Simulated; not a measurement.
# Charge state −1 of V_C-V_C in C (Fd-3m), part 2 of 2

How does the lattice of C (Fd-3m) respond to V_C-V_C at charge −1, and which states lie at the filling edge? The model is a cell of 128 host atoms with 2 C taken out.

Plane-wave PAW DFT, PBEsol; relaxation and single points of a defect supercell at fixed charge in a uniform background.

So far: The structure; Relaxing the atoms, PBEsol.

## 3. Single point

Level of this step: plane-wave PAW DFT, PBEsol; single point of a charged defect supercell on the structure relaxed with PBEsol; PAW set soft_1.

Defect states can disperse in a cell of this size, so the energy is taken again at a 2×2×2 shifted mesh, on the relaxed structure. This run also reports how far each state near the gap is spread, and the spin density at the nuclei.

The sampling is now a 2×2×2 shifted mesh.

Input file qm1_M1.point/input.yaml:

```yaml
crystal:
  checkpoint: "../qm1_M1.relax.run"
  host: checkpoint
total_charge: -1
basis:
  ecutwfc: 420
  xc_grid: 2
hamiltonian:
  xc: pbesol
  pseudopotentials: { kind: paw, paw: { folder: soft_1 }, xc_functional: pbe }
kpoints:
  mp_grid: { grid: [2, 2, 2], shift: [0.5, 0.5, 0.5] }
magnetization:
  spin_polarized: true
  initial_magnetization: 1
  spin_locking: { lock_magnetization: hard }
scf:
  occupations: { method: fermi_dirac, width: 0.01 }
  max_iter: 60
output:
  forces: true
  eigenvalues: true
  charged_corrections:
    epsilon: 5.87
    static_epsilon: 5.87
    defect_position: [0.40625, 0.53125, 0.53125]
  eigenstates: { localisation: true }
  populations: true
  efg: {}
  band_densities: [{ bands: [v1, v1] }, { bands: [c1, c1] }]
  write_density: true
  write_potential: true
  volumetric_format: npy
  elf: true
checkpoint:
  read: "../qm1_M1.relax.run"
  write: "../qm1_M1.point.run"
  compress: false
  write_wavefunctions: false
  write_every: 100000
```

On the command line:

```bash
> dft run input.yaml --threads 4 --pin off --max-ram 15073MiB --backend cpu --events-out ev --progress --plain --runs-dir out
```

Numbers of over 12 decimals in the logs are rounded to 6 here.

What it wrote:

```text
[...]
Warning: at least one further symmetry operation maps every atom of the structure, as the run holds it, onto an atom to within 2.10e-5 (fractional), and is not used: no operation is sought that the atoms, as the run holds them, miss by more than 2.00e-5, [...]
crystal.checkpoint: the structure is that of <dir>, a `relax` run, at its step 6: its result, under pbesol at a charge of -1 e; 126 atoms read, 0 with a starting moment; crystal.structure_sha256 for this input is
[...]
Crystal: 126 atoms, lattice volume = 718.100 Å³
Basis set: ecut = 420 eV, 14163 PW (Γ), exchange–correlation on 144×144×144 points (8 copies of the dense FFT grid, shifted against one another)
Bands: 379, of which v1, the nominal top of the filled ones, is band 253 counted from 1 (252 counted from 0)
Symmetry: 1 space group operations
[...]
k-points: 4 of 8 (time reversal used)
[...]
Stability of the state it starts from, as read at its close in the collinear treatment: not read negative (Ritz values of 1 − χ₀K, real part plus size of imaginary part, from 0.29 to 0.88, by its mixing steps under no symmetry); [...]
Starting moments: Σ|m| = 1 μB on 126 of 126 sites; this step starts from the density that it was given
[...]
iter 1 solved again at ethr=1.16e-5 eV; its pass at ethr=3.10e-3 eV (dr2=5.86e-2 eV) is discarded
[...]
SCF iter  14: F=-31056.264842 eV  HF=-31056.264842 eV  |F-HF|=2.75e-9  |Δ(HF+E_count)|=  3.93e-10  Δρ=4.25e-7 (↑4.25e-7 ↓1.54e-7)  dr2=3.39e-9  dr2_m=3.23e-10  M=1.000 μB ∫|m|=2.192 μB  ethr=1.93e-12  ⟨swp⟩=7.4  Hψ=13261  notcnv=0
SCF 1 converged in 14 iterations: F = -31056.264842 eV  dr2 = 3.39e-9
[...]
SCF converged after 14 iterations
[...]
Magnetization: 1.0000 μB (253.0000 up, 252.0000 down)
Absolute magnetization: 2.1949 μB (∫|ρ↑−ρ↓|, with the PAW one-centre terms)
[...]
Per-site moments (μB) at R_I (Å): [(-0.000274704, 0.634797), (0.00038181, 0.634565), (-0.000516711, 0.634713), [... 123 left out ...]
Free energy (F): -31056.264842 eV
[...]
Internal energy: -31056.264714 eV  (E = F + TS)
E sigma→0 (E₀):  -31056.264778 eV
Entropy (-TS):   -0.000127 eV (-0.001 meV/atom)
Fermi energy:    14.840089 (↑ 14.942317, ↓ 14.715935) eV
[...]
--- Forces (eV/Å), atoms counted from 1 ---
  atom   1  C      0.02773018     0.03524759     0.03528991
  atom   2  C     -0.02781031    -0.02820075    -0.02728330
  [... 45 atoms left out ...]
  atom  48  C      0.05663674     0.04172540    -0.04142717
  [... 4 atoms left out ...]
  atom  53  C      0.09880032     0.08136859     0.08236441
  atom  54  C     -0.13784635    -0.03644311     0.16812623
  [... 4 atoms left out ...]
  atom  59  C      0.05704487    -0.04019016     0.04127789
  atom  60  C     -0.14031533     0.16803634    -0.03732093
  [... 16 atoms left out ...]
  atom  77  C      0.23601355    -0.12817072     0.01967773
  atom  78  C     -0.12690699     0.07531855    -0.05388296
  [... 4 atoms left out ...]
  atom  83  C      0.23598348     0.01963336    -0.12800326
  atom  84  C     -0.15702851    -0.12142169    -0.11999558
  [... 4 atoms left out ...]
  atom  89  C     -0.12755810    -0.05404123     0.07222885
  [... 37 atoms left out ...]
  max |Σ_I F_I| component: 2.52e-5 eV/Å
--- PAW observables at the nuclei: V_zz in 10²¹ V/m², potentials from the cell's mean, atoms counted from 1 ---
  [... 94 lines on atoms farther from the defect left out ...]
  atom  48  C  V_zz =    +0.662677   η = 0.3261   by run symmetry: allowed
            electrostatic potential = -418.964947 V   contact ρ = 860.099106 e/Å³   contact ρ_s (e/Å³): all electrons +0.062382, valence +0.066002
  [... 8 lines on atoms farther from the defect left out ...]
  atom  53  C  V_zz =    -0.675340   η = 0.0845   by run symmetry: allowed
[...]
atom  54  C  V_zz =    +0.641737   η = 0.1997   by run symmetry: allowed
[...]
atom  59  C  V_zz =    +0.662434   η = 0.3262   by run symmetry: allowed
[...]
atom  60  C  V_zz =    +0.640595   η = 0.2000   by run symmetry: allowed
[...]
atom  77  C  V_zz =    -0.334591   η = 0.3982   by run symmetry: allowed
[...]
atom  78  C  V_zz =    +0.621601   η = 0.7560   by run symmetry: allowed
[...]
atom  83  C  V_zz =    -0.334638   η = 0.3993   by run symmetry: allowed
[...]
atom  84  C  V_zz =    -0.841865   η = 0.0318   by run symmetry: allowed
[...]
atom  89  C  V_zz =    +0.621090   η = 0.7550   by run symmetry: allowed
[...]
--- Charged-cell corrections in eV (Makov–Payne, q = -1.000 e, ε = 5.870) ---
[...]
E_corr1          = +0.395605  (monopole, q²α_M/2εL)
[...]
--- Band table (eV; the first three rows and the last of 8) ---
[...]
[... further k-points left out ...]
--- Löwdin populations: 126 sites ---
  site symbol       q [e]    m [muB]
     0      C      3.9919    -0.0005
     1      C      3.9919     0.0007
  [... 45 atoms left out ...]
    47      C      3.9790     0.0034
  [... 4 atoms left out ...]
    52      C      4.0885    -0.4319
    53      C      4.0609     0.0742
  [... 4 atoms left out ...]
    58      C      3.9790     0.0035
    59      C      4.0610     0.0736
  [... 16 atoms left out ...]
    76      C      4.0791     0.3460
    77      C      3.9791    -0.0074
  [... 4 atoms left out ...]
    82      C      4.0791     0.3461
    83      C      4.0997     0.4201
  [... 4 atoms left out ...]
    88      C      3.9791    -0.0074
  [... 37 atoms left out ...]
  spilling = 0.003523 (of n_electrons = 505.000000)
--- Band densities, each state counted as filled ---
  window                                       electrons  max residual (eV)  cut levels
  bands: [v1, v1]                    1.000000 + 1.000000             3.1e-4           0
  bands: [c1, c1]                    1.000000 + 1.000000             3.6e-4           0
```

Wall time 5.2 min (4 threads of Arm Neoverse V2, shared host); peak memory 5.4 GiB; 20 min of CPU time.

The column dr2 measures how far the density is from self-consistency, as an energy; F and HF (Harris–Foulkes) agree once it is small.

Under PBEsol at a 2×2×2 shifted mesh the largest force component on this structure is 0.24 eV/Å, so it isn't at rest in these settings.

From eigenstates.tsv, first k-point; energies on the run's zero. The participation number counts the atoms that a state is spread over, of 126; bands count from 0.

| spin | band | energy (eV) | occupation | participation | largest share on | share |
| --- | --- | --- | --- | --- | --- | --- |
| down | 246 | 11.994 | 1.00 | 42.0 | C53 | 0.08 |
| down | 247 | 12.203 | 1.00 | 110.6 | C84 | 0.02 |
| down | 248 | 12.690 | 1.00 | 114.9 | C93 | 0.01 |
| down | 249 | 12.745 | 1.00 | 23.3 | C77 | 0.11 |
| down | 250 | 12.944 | 1.00 | 69.8 | C84 | 0.05 |
| down | 251 | 14.566 | 1.00 | 7.1 | C53 | 0.34 |
| down | 252 | 14.958 | 0.00 | 9.1 | C54 | 0.21 |
| down | 253 | 15.660 | 0.00 | 6.4 | C84 | 0.37 |
| down | 254 | 15.969 | 0.00 | 8.5 | C77 | 0.22 |
| down | 255 | 17.774 | 0.00 | 109.2 | C13 | 0.01 |
| down | 256 | 17.805 | 0.00 | 110.7 | C20 | 0.01 |
| up | 247 | 12.182 | 1.00 | 105.3 | C53 | 0.02 |
| up | 248 | 12.476 | 1.00 | 20.6 | C54 | 0.12 |
| up | 249 | 12.661 | 1.00 | 112.8 | C83 | 0.01 |
| up | 250 | 12.899 | 1.00 | 120.1 | C53 | 0.02 |
| up | 251 | 14.535 | 1.00 | 7.0 | C84 | 0.35 |
| up | 252 | 14.560 | 1.00 | 10.7 | C77 | 0.17 |
| up | 253 | 15.457 | 0.00 | 10.0 | C54 | 0.18 |
| up | 254 | 15.467 | 0.00 | 6.2 | C53 | 0.38 |
| up | 255 | 17.769 | 0.00 | 108.9 | C4 | 0.01 |
| up | 256 | 17.797 | 0.00 | 111.2 | C116 | 0.01 |
| up | 257 | 17.800 | 0.00 | 119.5 | C94 | 0.01 |

Löwdin populations of the atoms near the centre, and their excess over far atoms of the same element, which can also hold differences between inequivalent host sites (the log counts sites from 0):

| atom | distance from the centre (Å) | electrons | excess |
| --- | --- | --- | --- |
| C60 | 2.00 | 4.061 | 0.069 |
| C54 | 2.00 | 4.061 | 0.069 |
| C83 | 2.01 | 4.079 | 0.087 |
| C77 | 2.01 | 4.079 | 0.087 |
| C84 | 2.01 | 4.100 | 0.108 |
| C53 | 2.03 | 4.089 | 0.096 |
| C59 | 2.59 | 3.979 | -0.013 |
| C48 | 2.59 | 3.979 | -0.013 |

The largest moments in the atoms' spheres: C53 -0.19, C84 0.19, C83 0.15, C77 0.15, C54 0.03, C60 0.03 μB.

Contact couplings A = (2/3) μ0 ge μB gN μN ρs / (2S h), for each element's most abundant magnetic isotope:

| atom | isotope | distance from the centre (Å) | contact spin density (e/Å³) | A (MHz) |
| --- | --- | --- | --- | --- |
| C84 | 13C | 2.01 | 1.01 | 168.0 |
| C83 | 13C | 2.01 | 0.922 | 153.6 |
| C77 | 13C | 2.01 | 0.921 | 153.5 |
| C53 | 13C | 2.03 | -0.897 | -149.5 |
| C54 | 13C | 2.00 | 0.134 | 22.3 |
| C86 | 13C | 4.05 | 0.133 | 22.2 |
| C92 | 13C | 4.05 | 0.133 | 22.2 |
| C60 | 13C | 2.00 | 0.133 | 22.1 |
| C45 | 13C | 4.06 | -0.127 | -21.1 |
| C51 | 13C | 4.06 | -0.127 | -21.1 |

Spin density in the ac plane at fractional y = 0.531, through the centre, with atoms of C within 0.45 Å of it.

Ten even steps from '0' (-0.39 e/Å³) to '9' (0.36 e/Å³), each cell a mean:
```
5555555555555555555555555555
5555555555555555555555555555
5555555555555555555555555555
5555555555555555555555555555
5555555555555555555555555555
5555555555555555555555555555
5555555655555555555555555555
5555555555555555555555555555
5555555555555555555555555555
5555544455555678655555555555
4555542345555579965555555554
4455541024555556765555555554
4455444224455555555555555555
5555544444455555555555555555
5555554555555578755555555555
5555555555555569965555555555
5555555555555555655555555555
5555554445555555555555555555
5555555444555555555555555555
5555555555555555555555555555
5555555555555555555555555555
5555555555555555555555555555
5555555555555555555555555555
5555555555555555555555555555
```
Columns run along a (10.1 Å), rows up along c (10.1 Å). Atoms in or near the plane, at fractional coordinates: C at (0.00, 0.00), C at (0.06, 0.06), C at (0.00, 0.25), C at (0.06, 0.31), C at (0.00, 0.50), C at (0.07, 0.56), C at (0.00, 0.75), C at (0.06, 0.81), C at (0.25, 0.00), C at (0.31, 0.06), C at (0.25, 0.25), C at (0.31, 0.31), C at (0.25, 0.50), C at (0.25, 0.76) and more.

Electrostatic potential energy in the ac plane at fractional y = 0.531, through the centre, with atoms of C within 0.45 Å of it. With pseudopotentials it is smooth inside the atoms' cores, unlike the true potential.

Ten even steps from '0' (-41 eV) to '9' (18 eV), each cell a mean:
```
0478861047886103888610488861
5589987558998755899874588987
6568998656899864689986468998
5115888511588851058885115888
6302644530266563026556302665
2555630155563025556302555640
0478862148886104888610478861
4589998678998745899874589987
6568999999999864589986468998
5115899999999962048885015888
6302667899999985126556302655
2555631489999999766302555630
0478851159999999998610488861
4589986468999999999875589987
6468998646899986799986468998
5115888510588862168885015888
6202655630265562026556202655
2555630255563025446302655630
0478861047886204788610488861
4588986458998755899875689987
6468998646899865689986568998
5115888511588851158885115888
6202655630265563026556202655
2555630255563025556302555630
```
Columns run along a (10.1 Å; values clipped at the 3rd and 97th percentile), rows up along c (10.1 Å). Atoms in or near the plane, at fractional coordinates: C at (0.00, 0.00), C at (0.06, 0.06), C at (0.00, 0.25), C at (0.06, 0.31), C at (0.00, 0.50), C at (0.07, 0.56), C at (0.00, 0.75), C at (0.06, 0.81), C at (0.25, 0.00), C at (0.31, 0.06), C at (0.25, 0.25), C at (0.31, 0.31), C at (0.25, 0.50), C at (0.25, 0.76) and more.

ELF in the ac plane at fractional y = 0.531, through the centre, with atoms of C within 0.45 Å of it. It is the smooth field of the valence electrons, not physical close to the nuclei.

Values, 13 rows by 16 columns, each cell a mean:
```
0.64 0.54 0.33 0.54 0.65 0.56 0.33 0.54 0.65 0.56 0.34 0.55 0.64 0.56 0.34 0.55
0.75 0.61 0.33 0.42 0.74 0.62 0.28 0.40 0.74 0.62 0.29 0.38 0.75 0.62 0.29 0.37
0.80 0.50 0.84 0.61 0.79 0.49 0.84 0.65 0.79 0.50 0.84 0.64 0.79 0.50 0.83 0.64
0.58 0.62 0.54 0.60 0.62 0.67 0.52 0.53 0.58 0.60 0.50 0.54 0.58 0.61 0.51 0.54
0.83 0.64 0.20 0.30 0.62 0.55 0.11 0.47 0.84 0.64 0.22 0.39 0.82 0.63 0.18 0.39
0.73 0.42 0.76 0.65 0.51 0.20 0.05 0.35 0.76 0.49 0.77 0.62 0.73 0.44 0.75 0.62
0.60 0.65 0.71 0.55 0.69 0.54 0.07 0.14 0.41 0.60 0.71 0.52 0.60 0.67 0.68 0.53
0.84 0.58 0.17 0.49 0.84 0.66 0.13 0.41 0.71 0.46 0.16 0.47 0.84 0.58 0.15 0.46
0.68 0.45 0.61 0.52 0.68 0.44 0.62 0.58 0.74 0.53 0.66 0.54 0.68 0.46 0.62 0.54
0.70 0.67 0.80 0.57 0.70 0.67 0.80 0.57 0.70 0.64 0.81 0.56 0.70 0.67 0.80 0.55
0.76 0.55 0.21 0.52 0.76 0.56 0.20 0.52 0.76 0.56 0.24 0.52 0.76 0.54 0.20 0.52
0.69 0.53 0.45 0.45 0.69 0.53 0.44 0.45 0.68 0.54 0.44 0.43 0.68 0.54 0.45 0.45
0.80 0.61 0.85 0.61 0.79 0.60 0.86 0.62 0.79 0.59 0.86 0.62 0.79 0.60 0.85 0.60
```
Columns run along a (10.1 Å), rows up along c (10.1 Å). Atoms in or near the plane, at fractional coordinates: C at (0.00, 0.00), C at (0.06, 0.06), C at (0.00, 0.25), C at (0.06, 0.31), C at (0.00, 0.50), C at (0.07, 0.56), C at (0.00, 0.75), C at (0.06, 0.81), C at (0.25, 0.00), C at (0.31, 0.06), C at (0.25, 0.25), C at (0.31, 0.31), C at (0.25, 0.50), C at (0.25, 0.76) and more.

From the caveats of place-levels on the PBEsol run of this state at a 2×2×2 shifted mesh, each cut to its opening words:

- charge −1 (1 μB): it parts from the run at its places by a charge that spreads by about 1.6 Å along one vector (1.4 Å or more is wide), by its potential at epsilon 5.87, taken [...]
- charge −1 (1 μB): its moments are held at its close (magnetization.spin_locking), by a field of 0.043 eV a Bohr magneton, and its energy and levels are of the state that this [...]

## 4. Summary of results

```yaml
charge: −1
total_moment: 1.00 μB, locked in the input
energy_gained_in_the_first_finished_relaxation_of_this_state_as_set_up: 7.37 eV, from the randomly displaced start
largest_displacement_from_the_ideal_sites: 0.10 Å
atoms_nearest_to_the_centre: C 2.00, C 2.00, C 2.01, C 2.01, C 2.01, C 2.03 Å
correction_by_place_levels_image_charge_and_alignment_pbesol: 0.71 eV
states_at_the_filling_edge: highest filled above lowest empty
```

At charge −1 the cell relaxes by 7.37 eV from its start (a figure that depends in part on that start) in its first finished relaxation; after the last one (PBEsol) atoms stand up to 0.10 Å from the ideal sites. place-levels (PBEsol) holds charge −1 at 1 μB, and puts (0/−1) at 1.83 eV and (−1/−2) at 2.98 eV above the valence top, with a gap of 4.02 eV. The energy fell by 7.373 eV from the randomly displaced start; against the sites as typed, C53 ends farthest off, by 0.10 Å, once the mean shift is taken out. Against a neutral run at the same places, place-levels reads the difference in charge as wide (1.55 Å where it is widest against the cell, wide from 1.42 Å); the carrier so read can be that of either run. Under PBEsol at a 2×2×2 shifted mesh, the highest filled level lies above the lowest empty one, over k-points or spin channels, under a smearing of 0.01 eV. Limits: PBEsol makes the gap too small and tends to spread out bound carriers; force components of up to 0.24 eV/Å remain in a run at the final settings.

[Logs are printed without paths, hosts, clocks, repeated set-up lines and the standing remarks that a program may print on its own settings, such as how far it seeks lower states.]

[Hosts, paths, dates, database ids (printed as entryN), source tags and the programs' standing remarks are cut or masked in the printed files.]

[A defect's name tells the site on which it was built; relaxed atoms can leave that site.]

[For some hosts the program warned that the k-mesh of the response run may be too coarse for force constants and the static dielectric constant; such warnings are not shown here.]
